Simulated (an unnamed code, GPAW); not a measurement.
# BiAsP2 (model structure) sheet: optical absorption

A sheet has no bulk dielectric constant, so the results for BiAsP2 (model structure) are given per area. The structure is a model built here, which may or may not match a known phase. The cell is first relaxed with the unnamed code.

Program: GPAW 26.7.0. Level of theory: DFT, LDA, plane-wave PAW (GPAW data sets), scalar-relativistic, RPA, optical limit. Results are calculated unless marked as measured.

Most raw output is cut from this account.

## Step 1: Starting point

The cell holds 4 atoms: 1 Bi, 1 As and 2 P. Cell: a = 4.920 Å, b = 3.716 Å, c = 28.848 Å, α = 90.0°, β = 90.0°, γ = 90.0°. The As of the upper face replaced by Bi in a single layer of AsP. Vacuum lies along c. The height across the vacuum is the one that the program set for its solve, not the one typed.

## Step 2: Relaxation

Spectra hang on bond lengths, so the cell is first brought to its minimum.

This step: DFT, LDA, plane-wave PAW, default files, scalar-relativistic, relaxation (unnamed code).

File input.yaml:

```yaml
crystal:
  lattice:
    - [4.91995265, 0.0, 0.0]
    - [0.0, 3.71619514, 0.0]
    - [0.0, 0.0, 18.38614449]
  atoms:
    - { symbol: Bi, position: [0.65624906, 0.5, 0.5686367] }
    - { symbol: As, position: [0.47109354, 0.5, 0.4313633] }
    - { symbol: P, position: [0.0, 0.0, 0.56151753] }
    - { symbol: P, position: [0.12734261, 0.0, 0.43848247] }
  periodic: [true, true, false]
kpoints:
  mp_grid: { grid: [5, 6, 1] }
scf:
  occupations: { method: fermi_dirac, width: 0.05 }
hamiltonian:
  xc: lda
output:
  forces: true
  stress: true
  write_density: true
  write_potential: true
  elf: true
  volumetric_format: npy
relax:
  f_tol: 0.02
  max_steps: 50
  cell: {}
```

Run with:

```console
$ dft run input.yaml --threads 1 --pin off --max-ram 4096MiB --backend cpu --events-out ev --progress --plain --runs-dir out
```

The job ended after 2.8 min (1 thread of Arm Neoverse V1, shared host; peak memory 0.56 GiB).

With the open boundary the program solves in a cell lengthened to 28.8 Å along the normal; volumes below are of that cell.

Relaxation path:

```csv
step,energy less that of the first step (eV),largest force component (eV/Å),volume (Å³)
1,0.0000,1.8139,527.44
2,-0.2917,0.7353,509.61
3,-0.4030,0.5479,498.09
4,-0.4599,0.1537,489.09
5,-0.4893,0.1337,477.86
6,-0.5202,0.2306,457.12
7,-0.5256,0.1692,455.82
8,-0.5299,0.0735,458.27
9,-0.5304,0.0159,458.79
10*,-0.5288,0.0160,458.79
```

Relaxation steps marked * repeat the geometry before them on a plane-wave basis chosen anew for their cell, so energy and pressure can jump there.

The run keeps the 2 symmetry operations that it works with, so distortions that break them were not tested.

```csv
cell as run,before,after,change
a (Å),4.920,4.245,-13.7 %
b (Å),3.716,3.746,+0.8 %
```

The atoms that moved most (Å, along periodic axes as changes of fractional coordinates times the final cell, across vacuum about the mean position):

```csv
atom,dx,dy,dz,length
Bi1,-0.155,0.000,0.219,0.268
P3,0.177,0.000,-0.196,0.264
P4,-0.046,0.000,-0.080,0.093
As2,0.024,0.000,0.057,0.062
```

Final coordinates:

```cif
data_structure
_symmetry_space_group_name_H-M 'P 1'
_symmetry_Int_Tables_number 1
_cell_length_a 4.2451
_cell_length_b 3.7464
_cell_length_c 28.8479
_cell_angle_alpha 90.000
_cell_angle_beta 90.000
_cell_angle_gamma 90.000
_cell_volume 458.79
loop_
_atom_site_label
_atom_site_type_symbol
_atom_site_fract_x
_atom_site_fract_y
_atom_site_fract_z
_atom_site_occupancy
Bi1 Bi 0.61981 0.50000 0.37002 1
As2 As 0.47666 0.50000 0.27691 1
P3 P 0.04172 0.00000 0.35109 1
P4 P 0.11650 0.00000 0.27668 1
```

The relaxation ends with a largest force component of 0.016 eV/Å.

## Step 3: Ground state

The self-consistent density comes first; it also tells whether there is a gap, which decides the occupations and the need for a Drude term.

This step: DFT, LDA, plane-wave PAW (GPAW data sets), scalar-relativistic, ground state (GPAW 26.7.0).

The cell differs from the one that the last finished run ended in (c 28.848 → 18.386 Å).

File gs.py:

```python
from ase import Atoms
from ase.dft.bandgap import bandgap
from gpaw import GPAW, PW, FermiDirac

atoms = Atoms(['Bi', 'As', 'P', 'P'],
              cell=[[4.245141605100, 0.000000000000, 0.000000000000],
                    [0.000000000000, 3.746385666100, 0.000000000000],
                    [0.000000000000, 0.000000000000, 18.386144490000]],
              scaled_positions=[[0.619805693700, 0.500000000000, 0.573224780800],
                                [0.476657399200, 0.500000000000, 0.427144286800],
                                [0.041723513100, 1.000000000000, 0.543536850300],
                                [0.116498604000, 0.000000000000, 0.426775219200]],
              pbc=[True, True, False])
atoms.calc = GPAW(mode=PW(400), xc='LDA', kpts={'size': (5, 6, 1), 'gamma': True},
                  occupations=FermiDirac(0.05), maxiter=150, txt='gs.txt')
print('energy (eV)', atoms.get_potential_energy())
print('Fermi level (eV)', atoms.calc.get_fermi_level())
print('valence electrons', atoms.calc.get_number_of_electrons())
print('gap (eV)', bandgap(atoms.calc, output=None)[0])
print('direct gap (eV)', bandgap(atoms.calc, direct=True, output=None)[0])
atoms.calc.write('gs.gpw')
```

Run with:

```console
$ OMP_NUM_THREADS=1 python gs.py
```

Numbers from this step:

```
energy                 : -21.88 eV
Fermi energy           : -0.6295 eV
gap on the k-mesh      : 0.4266 eV
direct gap on the mesh : 0.5570 eV
electrons              : 30
```

There is a gap, 0.43 eV on this mesh (points off the mesh can give less), so no carriers' term is needed.

## Step 4: Bands for the response

The response needs many more empty bands than the density does.

This step: DFT, LDA, plane-wave PAW (GPAW data sets), scalar-relativistic, bands at fixed density (GPAW 26.7.0).

File nscf.py:

```python
from ase.dft.bandgap import bandgap
from gpaw import GPAW, FermiDirac

calc = GPAW('gs.gpw').fixed_density(kpts={'size': (16, 18, 1), 'gamma': True}, nbands=69, convergence={'bands': 63},
                                    occupations=FermiDirac(0.001), txt='nscf.txt')
print('gap (eV)', bandgap(calc, output=None)[0])
print('direct gap (eV)', bandgap(calc, direct=True, output=None)[0])
print('top band over the Fermi level (eV)', min(calc.get_eigenvalues(kpt=k)[62] for k in range(len(calc.get_ibz_k_points()))) - calc.get_fermi_level())
calc.write('full.gpw', mode='all')
```

Run with:

```console
$ OMP_NUM_THREADS=1 python nscf.py
```

This step gave:

- gap on the k-mesh: 0.3052 eV
- direct gap on the mesh: 0.3212 eV

## Step 5: Dielectric function, RPA

Transitions between filled and empty bands, summed over the zone, give the optical response, so mesh, band count and broadening shape it.

The induced potential is part of this response.

This step: DFT, LDA, plane-wave PAW (GPAW data sets), scalar-relativistic, RPA, optical limit (GPAW 26.7.0).

File df.py:

```python
from gpaw.response.df import DielectricFunction

df = DielectricFunction('full.gpw', frequencies={'type': 'nonlinear', 'domega0': 0.03, 'omega2': 8},
                        ecut=80,
                        eta=0.05,
                        nbands=63,
                        truncation='2D',
                        txt='df.txt')
for direction in ['x', 'y', 'z']:
    df.get_polarizability(xc='RPA', direction=direction, filename=f'df_{direction}.csv')
```

Run with:

```console
$ OMP_NUM_THREADS=1 python df.py
```

This step gave:

| Item | Value |
| --- | --- |
| static polarisability along x | 21.29 Å |

The absorbance of the free sheet has structure finer than the step of the table below, so its rows give means over 0.5 eV, whole bins alone (the curve runs from 0 to 16.3 eV). Peaks (eV: height): E ∥ x 0.34: 4.97, 0.91: 4.89, 2.06: 21.6, 2.70: 17.8, 3.14: 17.0, 3.68: 15.6; E ∥ y 0.91: 9.27, 1.11: 8.09, 2.02: 23.2, 2.51: 18.9, 3.14: 18.2, 4.29: 15.4, 5.03: 14.4.

Sum at mesh points, not converged in k; values under the direct gap are tails of Lorentzian lines. Table of absorbance of the free sheet by photon energy; means over each step:

```csv
photon energy (eV),E ∥ x (%),E ∥ y (%)
0.5,2.32,0.745
1.0,3.26,6.76
1.5,7.50,9.46
2.0,17.6,21.0
2.5,15.5,16.1
3.0,15.5,15.2
3.5,13.9,13.6
4.0,12.3,13.1
4.5,11.7,13.4
5.0,10.4,12.1
5.5,8.79,10.7
6.0,7.23,7.70
6.5,7.12,7.11
7.0,6.24,7.00
7.5,6.04,6.17
8.0,5.87,6.10
8.5,6.63,5.85
9.0,6.26,4.90
9.5,5.40,4.01
10.0,4.64,3.36
10.5,4.08,3.02
11.0,3.65,2.90
11.5,3.66,2.67
12.0,3.85,2.33
12.5,3.51,2.30
13.0,3.20,2.25
13.5,3.02,2.16
14.0,2.86,1.91
14.5,2.60,1.89
15.0,2.37,1.77
15.5,2.21,1.57
16.0,2.33,1.63
```

The Im polarisability per area has structure finer than the step of the table below, so its rows give means over 0.5 eV, whole bins alone (the curve runs from 0 to 16.3 eV). Peaks (eV: height): E ∥ x 0.34: 24.5, 0.75: 9.70, 2.06: 21.4, 2.47: 12.9; E ∥ y 0.81: 18.8, 1.11: 12.5, 1.84: 25.5, 2.51: 14.8.

Sum at mesh points, not converged in k; values under the direct gap are tails of Lorentzian lines. The Im polarisability per area by photon energy; means over each step:

```csv
photon energy (eV),E ∥ x (Å),E ∥ y (Å),E ∥ z (Å)
0.5,8.80,1.87,5.7e-4
1.0,5.63,11.9,0.00119
1.5,8.46,11.0,0.00450
2.0,17.1,21.5,0.00619
2.5,11.6,12.2,0.00794
3.0,9.72,9.48,0.0104
3.5,7.29,7.16,0.0124
4.0,5.61,5.98,0.0230
4.5,4.64,5.49,0.0590
5.0,3.67,4.38,0.0526
5.5,2.78,3.44,0.0478
6.0,2.04,2.20,0.0543
6.5,1.86,1.86,0.0640
7.0,1.50,1.70,0.0548
7.5,1.35,1.38,0.0692
8.0,1.23,1.28,0.0761
8.5,1.32,1.15,0.120
9.0,1.17,0.905,0.153
9.5,0.948,0.693,0.152
10.0,0.768,0.548,0.135
10.5,0.637,0.466,0.145
11.0,0.542,0.427,0.132
11.5,0.519,0.376,0.173
12.0,0.524,0.313,0.234
12.5,0.458,0.296,0.228
13.0,0.401,0.278,0.246
13.5,0.363,0.257,0.248
14.0,0.331,0.218,0.251
14.5,0.290,0.209,0.326
15.0,0.254,0.189,0.458
15.5,0.229,0.162,0.552
16.0,0.234,0.163,0.589
```

## Step 6: What came out

- static polarisability along x: 21.3 Å

What this shows: At this level (LDA, RPA) the BiAsP2 sheet has a static in-plane polarisability of 21.29 Å and absorbs 16.4 % of green light at normal incidence (E ∥ x). On the mesh the gap is 0.31 eV and the least direct gap 0.32 eV. Excitons and phonon-assisted transitions are missing; LDA gaps are as a rule too small, which pulls the onset down and the polarisability up, while the missing spin-orbit coupling works the other way with such heavy atoms. Spin-orbit coupling is left out although heavy atoms are present. The curves end at 16 eV, about where the summed bands run out. GPAW gives the polarisability directly, with the Coulomb interaction cut off across the sheet. The sum runs over mesh points 0.09 Å⁻¹ apart with no interpolation, so peaks are partly noise of the mesh; over so small a direct gap single mesh points weigh heavily, so ε∞, n and their changes from run to run can be far off. Besides steps told in other documents, this task had 1 step that ran out of time; those not told in a step above aren't shown.

[Machine, clock and banner lines and Python warnings are left out of the logs.]

[Logs are printed without paths, hosts, clocks, repeated set-up lines and the standing remarks that a program may print on its own settings, such as how far it seeks lower states.]

[Hosts, paths, dates, database ids (printed as entryN), source tags and the programs' standing remarks are cut or masked in the printed files.]
